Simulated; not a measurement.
**ZrO2 (Pca2_1): the host for defect calculations**

Before any defect goes in: ZrO2 (Pca2_1) at rest, and how it screens a charge.

Method: plane-wave PAW DFT, PBEsol; relaxation of the host's cell and atoms; PAW set soft_1, in the first sound run; inputs show where later runs differ.

This is a report of a sequence of runs, with most program output left out.

### 1. Starting point

The structure is orthorhombic, space group Pca2_1 (No. 29). The conventional cell has a = 5.283 Å, b = 5.075 Å, c = 5.101 Å, α = 90.00°, β = 90.00°, γ = 90.00°. Nearest to Zr lie 7 O at 2.04 to 2.27 Å. O has 4 Zr at 2.13 to 2.27 Å nearest. Nearest to O lie 3 Zr at 2.04 to 2.16 Å. Farther neighbours and most contacts between anions are not listed.

### 2. Host cell relaxation

Cell and atoms are relaxed together, until forces and stress fall under their thresholds.

The input, cell/input.yaml:

```yaml
crystal:
  lattice:
    - [5.2834025, 0.0, 0.0]
    - [0.0, 5.0746665, 0.0]
    - [0.0, 0.0, 5.101108]
  atoms:
    - { symbol: Zr, position: [0.03027406, 0.73353745, 0.74905537] }
    - { symbol: Zr, position: [0.53027406, 0.26646255, 0.74905537] }
    - { symbol: Zr, position: [0.96972594, 0.26646255, 0.24905537] }
    - { symbol: Zr, position: [0.46972594, 0.73353745, 0.24905537] }
    - { symbol: O, position: [0.2298769, 0.46329811, 0.50083504] }
    - { symbol: O, position: [0.36503085, 0.93263965, 0.60611058] }
    - { symbol: O, position: [0.86503085, 0.06736035, 0.60611058] }
    - { symbol: O, position: [0.7298769, 0.53670189, 0.50083504] }
    - { symbol: O, position: [0.13496915, 0.93263965, 0.10611058] }
    - { symbol: O, position: [0.7701231, 0.53670189, 0.00083504] }
    - { symbol: O, position: [0.63496915, 0.06736035, 0.10611058] }
    - { symbol: O, position: [0.2701231, 0.46329811, 0.00083504] }
basis:
  ecutwfc: 420
  xc_grid: 2
hamiltonian:
  xc: pbesol
  pseudopotentials: { kind: paw, paw: { folder: soft_1 }, xc_functional: pbe }
kpoints:
  mp_grid: { grid: [5, 6, 6] }
scf:
  occupations: { method: fixed }
  max_iter: 100
relax:
  f_tol: 0.005
  max_steps: 60
  cell: {}
output:
  forces: true
  stress: true
checkpoint:
  write: "../cell.run"
  compress: false
  write_wavefunctions: false
  write_every: 100000
```

Command:

```sh
$ dft run input.yaml --threads 8 --pin off --max-ram 22609MiB --backend cpu --events-out ev --progress --plain --runs-dir out
```

The job ended after 35 s (8 threads of Arm Neoverse V2, shared host; peak memory 0.79 GiB).

Relaxation path:

```csv
step,energy less that of the first step (eV),largest force component (eV/Å),pressure (GPa),volume (Å³)
1,0.0000,0.0592,-3.42,136.77
2,-0.0270,0.0420,0.86,134.35
3,-0.0274,0.0303,0.03,134.78
4,-0.0282,0.0612,-0.03,134.62
5,-0.0285,0.0201,-0.03,134.67
6,-0.0286,0.0022,0.00,134.66
7,-0.0233,0.0021,-0.07,134.66
8,-0.0235,0.0007,0.00,134.61
9*,-0.0233,0.0007,0.00,134.61
```

Relaxation steps marked * repeat the geometry before them on a plane-wave basis chosen anew for their cell, so energy and pressure can jump there. The log counts 2 steps on a newly chosen plane-wave basis, not all of them marked here; energy and pressure can jump at such steps.

Forces are held to the 4 operations that the run works with; a distortion that breaks them can't arise in this run.

```csv
"conventional cell, symmetrised",before,after,change
a (Å),5.283,5.257,-0.5 %
b (Å),5.075,5.050,-0.5 %
c (Å),5.101,5.071,-0.6 %
volume (Å³/atom),11.40,11.22,-1.6 %
```

The atoms that moved most (Å, as changes of fractional coordinates times the final cell):

```csv
atom,dx,dy,dz,length
O6,0.011,-0.013,0.013,0.021
O9,-0.011,-0.013,0.013,0.021
O11,-0.011,0.013,0.013,0.021
O7,0.011,0.013,0.013,0.021
O8,0.010,0.007,-0.004,0.013
O10,-0.010,0.007,-0.004,0.013
O5,0.010,-0.007,-0.004,0.013
O12,-0.010,-0.007,-0.004,0.013
```

This step gave:

* pressure: -0.003096 GPa

The relaxation ends with a largest force component of 6.9e-4 eV/Å and a pressure of 0.00 GPa.

### 3. Dielectric tensors of the host

The response to a uniform electric field gives the electronic dielectric tensor.

This step: plane-wave PAW DFPT, PBEsol; dielectric tensors, Born charges and zone-centre modes of the host; PAW set soft_1.

The input, eps/input.yaml:

```yaml
crystal:
  lattice:
    - [5.2568723191, 0.0, 0.0]
    - [0.0, 5.0500747996, 0.0]
    - [0.0, 0.0, 5.0705547137]
  atoms:
    - { symbol: Zr, position: [0.0312751481, 0.7328269702, 0.7473252152] }
    - { symbol: Zr, position: [0.5312751481, 0.2671730298, 0.7473252152] }
    - { symbol: Zr, position: [0.9687248519, 0.2671730298, 0.2473252152] }
    - { symbol: Zr, position: [0.4687248519, 0.7328269702, 0.2473252152] }
    - { symbol: O, position: [0.2318567509, 0.4618834947, 0.5000771897] }
    - { symbol: O, position: [0.3671398817, 0.9300448504, 0.608598585] }
    - { symbol: O, position: [0.8671398817, 0.0699551496, 0.608598585] }
    - { symbol: O, position: [0.7318567509, 0.5381165053, 0.5000771897] }
    - { symbol: O, position: [0.1328601183, 0.9300448504, 0.108598585] }
    - { symbol: O, position: [0.7681432491, 0.5381165053, 7.71897e-05] }
    - { symbol: O, position: [0.6328601183, 0.0699551496, 0.108598585] }
    - { symbol: O, position: [0.2681432491, 0.4618834947, 7.71897e-05] }
basis:
  ecutwfc: 420
hamiltonian:
  xc: pbesol
  pseudopotentials: { kind: paw, paw: { folder: soft_1 }, xc_functional: pbe }
kpoints:
  mp_grid: { grid: [5, 5, 5] }
scf:
  occupations: { method: fixed }
  max_iter: 100
phonons:
  method: dfpt
  dielectric: true
  rigid_motions: translations
```

It took 2.5 min on 8 threads; peak memory 2.5 GiB; 18 min of CPU time.

Electronic dielectric tensor:

```
5.41 0.00 0.00
0.00 5.73 0.00
0.00 0.00 5.43
```

Static dielectric tensor:

```
22.67  0.00  0.00
 0.00 29.02  0.00
 0.00  0.00 27.41
```

The principal values of the electronic dielectric tensor are 5.41, 5.43 and 5.73. The principal values of the static dielectric tensor are 22.67, 27.41 and 29.02.

### 4. Defect free supercell relaxed from its symmetric sites

This cell, the one that will hold the defects, is built from the relaxed host. Its coarser k-points can move the atoms a little, so it is relaxed from the symmetric sites, as the reference for the test of stability.

This step: plane-wave PAW DFT, PBEsol; relaxation of the defect-free supercell from its symmetric sites; PAW set soft_1.

System of this step: ZrO2 (Pca2_1). The cell holds 96 atoms: 32 Zr and 64 O. Cell: a = 10.514 Å, b = 11.386 Å, c = 10.141 Å, α = 90.0°, β = 90.0°, γ = 62.5°.

The input, pristine.symmetric/input.yaml:

```yaml
crystal:
  lattice:
    - [10.5137446382, 0.0, 0.0]
    - [5.2568723191, 10.1001495992, 0.0]
    - [0.0, 0.0, 10.1411094273]
  atoms:
    - { symbol: Zr, position: [0.0824308315, 0.8664134851, 0.3736626076] }
    - { symbol: Zr, position: [0.3324308315, 0.3664134851, 0.3736626076] }
    - { symbol: Zr, position: [0.1988443166, 0.1335865149, 0.3736626076] }
    - { symbol: Zr, position: [0.4488443166, 0.6335865149, 0.3736626076] }
    - { symbol: Zr, position: [0.1675691685, 0.6335865149, 0.1236626076] }
    - { symbol: Zr, position: [0.4175691685, 0.1335865149, 0.1236626076] }
    - { symbol: Zr, position: [0.0511556834, 0.3664134851, 0.1236626076] }
    - { symbol: Zr, position: [0.3011556834, 0.8664134851, 0.1236626076] }
    - { symbol: O, position: [0.2504575018, 0.7309417474, 0.2500385948] }
    - { symbol: O, position: [0.5004575018, 0.2309417474, 0.2500385948] }
    - { symbol: O, position: [0.2010587283, 0.9650224252, 0.3042992925] }
    - { symbol: O, position: [0.4510587282, 0.4650224252, 0.3042992925] }
    - { symbol: O, position: [0.1660811534, 0.5349775748, 0.3042992925] }
    - { symbol: O, position: [0.4160811534, 0.0349775748, 0.3042992925] }
    - { symbol: O, position: [0.2313992492, 0.2690582526, 0.2500385948] }
    - { symbol: O, position: [0.4813992492, 0.7690582526, 0.2500385948] }
    - { symbol: O, position: [0.0839188466, 0.9650224252, 0.0542992925] }
    - { symbol: O, position: [0.3339188466, 0.4650224252, 0.0542992925] }
    - { symbol: O, position: [-0.0004575018, 0.7690582526, 3.85948e-05] }
    - { symbol: O, position: [0.2495424982, 0.2690582526, 3.85948e-05] }
    - { symbol: O, position: [0.0489412718, 0.5349775748, 0.0542992925] }
    - { symbol: O, position: [0.2989412718, 0.0349775748, 0.0542992925] }
    - { symbol: O, position: [0.0186007508, 0.2309417474, 3.85948e-05] }
    - { symbol: O, position: [0.2686007508, 0.7309417474, 3.85948e-05] }
    - { symbol: Zr, position: [0.0824308315, 0.8664134851, 0.8736626076] }
    - { symbol: Zr, position: [0.3324308315, 0.3664134851, 0.8736626076] }
    - { symbol: Zr, position: [0.1988443166, 0.1335865149, 0.8736626076] }
    - { symbol: Zr, position: [0.4488443166, 0.6335865149, 0.8736626076] }
    - { symbol: Zr, position: [0.1675691685, 0.6335865149, 0.6236626076] }
    - { symbol: Zr, position: [0.4175691685, 0.1335865149, 0.6236626076] }
[... 60 atom lines left out ...]
    - { symbol: O, position: [0.4995424982, 0.7690582526, 0.5000385948] }
    - { symbol: O, position: [0.7495424982, 0.2690582526, 0.5000385948] }
    - { symbol: O, position: [0.5489412718, 0.5349775748, 0.5542992925] }
    - { symbol: O, position: [0.7989412718, 0.0349775748, 0.5542992925] }
    - { symbol: O, position: [0.5186007508, 0.2309417474, 0.5000385948] }
    - { symbol: O, position: [0.7686007508, 0.7309417474, 0.5000385948] }
basis:
  ecutwfc: 420
  xc_grid: 2
hamiltonian:
  xc: pbesol
  pseudopotentials: { kind: paw, paw: { folder: soft_1 }, xc_functional: pbe }
kpoints:
  mp_grid: { grid: [1, 1, 1], shift: [0.25, 0.25, 0.25] }
scf:
  occupations: { method: fermi_dirac, width: 0.01 }
  max_iter: 80
output:
  forces: true
relax:
  f_tol: 0.01
  max_steps: 60
  escape_saddle: false
checkpoint:
  write: "../pristine.symmetric.run"
  compress: false
  write_wavefunctions: false
  write_every: 100000
```

Run time: 29 s. Hardware: 8 threads; peak memory 2.6 GiB.

No atom moved by 0.005 Å in the relaxation.

### 5. Defect free supercell relaxed from displaced atoms

This step: plane-wave PAW DFT, PBEsol; relaxation of the defect-free supercell from random displacements, a test of the host's stability; PAW set soft_1.

pristine.rattled/input.yaml, as its differences from pristine.symmetric/input.yaml of step 4:

```diff
@@ -58,6 +58,6 @@
   f_tol: 0.01
-  max_steps: 60
-  escape_saddle: false
+  max_steps: 120
+  random_displacement: { amplitude: 0.08, seed: 1726 }
 checkpoint:
-  write: "../pristine.symmetric.run"
+  write: "../pristine.rattled.run"
   compress: false
```

It took 85 s on 8 threads; peak memory 2.7 GiB.

Step by step:

```csv
step,energy less that of the first step (eV),largest force component (eV/Å)
1,0.0000,3.5682
2,-3.3837,1.2100
3,-4.9385,0.0592
4,-4.9386,0.0592
5,-4.9425,0.0055
6,-4.9425,0.0055
```

The relaxation ends 51 meV an atom lower than the displaced start, with a largest force component of 0.0055 eV/Å.

### 6. Outcome

```yaml
primitive_cell_vectors_lengths: 5.257, 5.050, 5.071 Å
electronic_dielectric_constant: principal values (5.41, 5.43, 5.73)
static_dielectric_constant: principal values (22.67, 27.41, 29.02)
gap_on_the_k_mesh_of_the_response_run_pbesol: 3.87 eV
supercell_relaxed_in_its_symmetry_less_the_displaced_and_relaxed_one: 0.000 eV
```

**Reading.** Step 5: The energy fell by 4.942 eV from the randomly displaced start; the atoms end within 0.005 Å of the sites as typed, once the mean shift is taken out. The displaced cell ends within 0.01 eV of the symmetric one relaxed in its symmetry, so no lower structure shows in this supercell. The k-mesh can miss the band edges, so this gap is an upper bound at this level. All at zero temperature.

[Logs are printed without paths, hosts, clocks, repeated set-up lines and the standing remarks that a program may print on its own settings, such as how far it seeks lower states.]

[Hosts, paths, dates, database ids (printed as entryN), source tags and the programs' standing remarks are cut or masked in the printed files.]

[Runs of the host that timed out are not shown.]

[For some hosts the program warned that the k-mesh of the response run may be too coarse for force constants and the static dielectric constant; such warnings are not always shown.]
